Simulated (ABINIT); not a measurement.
SiC (F-43m), treated twice.

The structure is cubic, space group F-43m (No. 216). The conventional cell has a = 4.358 Å, b = 4.358 Å, c = 4.358 Å, α = 90.00°, β = 90.00°, γ = 90.00°. Nearest to Si lie 4 C at 1.89 Å. Nearest to C lie 4 Si at 1.89 Å. Farther neighbours are not listed.

```xyz
2
Lattice="0.0000 2.1790 2.1790 2.1790 0.0000 2.1790 2.1790 2.1790 0.0000" Properties=species:S:1:pos:R:3 pbc="T T T"
Si    0.0000    0.0000    0.0000
C     1.0895    1.0895    1.0895
```

The cell and positions come from the Crystallography Open Database and are kept as given unless a step says otherwise.

The first (ABINIT, G0W0 on PBE, norm-conserving files, 6×6×6 mesh, 69 bands, screening to 149.7 eV, Godby-Needs plasmon pole) moved the gap on the mesh from 1.36 eV to 1.99 eV.

Question: What gap does the second give (ABINIT, G0W0 on PBE, norm-conserving files, 6×6×6 mesh, 529 bands, screening to 598.7 eV, Godby-Needs plasmon pole)?

2.18 eV, that is +0.19 eV from the first. More bands and a higher cutoff deepen the correlation part, unequally for the two edges.

In the G0W0 run levels were corrected at 3 k points alone, so a gap called «on the mesh» is the least over those, and an edge elsewhere would be missed.

Measured cost of this study's runs, whether or not they are used above (ABINIT, PBE, SiC, 2 atoms, cutoff 37 Ha), all on 4 MPI ranks of Arm Neoverse V1, shared host:

| run | k-mesh | bands | screening cutoff | frequencies | wall time |
| --- | --- | --- | --- | --- | --- |
| SCF | 8×8×8 | – | – | – | 4.2 s |
| states at fixed density | 6×6×6 | 537 | – | – | 17 s |
| screening | 6×6×6 | 69 | 5.5 Ha | plasmon pole | 24 s |
| G0W0 self-energy | 6×6×6 | 69 | 5.5 Ha | plasmon pole | 5.1 s |
| screening | 6×6×6 | 529 | 22 Ha | plasmon pole | 20 min |
| G0W0 self-energy | 6×6×6 | 529 | 22 Ha | plasmon pole | 19 min |

Each time is that of one step. Some steps read the files of earlier runs, which need not all be listed here.

[Paths, hosts, dates, memory and timing lines, banners, echoed tables and standing remarks are left out of the program output.]

[Logs are printed without paths, hosts, clocks, repeated set-up lines and the standing remarks that a program may print on its own settings, such as how far it seeks lower states.]

[Runs of the session that timed out or met a known fault of the program may be left out.]

[Hosts, paths, dates, database ids (printed as entryN), source tags and the programs' standing remarks are cut or masked in the printed files.]

[G0W0 gaps are taken among the corrected bands and points alone; a level outside them can change the order at an edge.]

[Where the unnamed code stands beside ABINIT at settings called matched, ABINIT's density can come from a denser mesh and the files from another edition; pairs whose starting gaps differed by over 0.03 eV were left out, so agreement reads better than it is.]
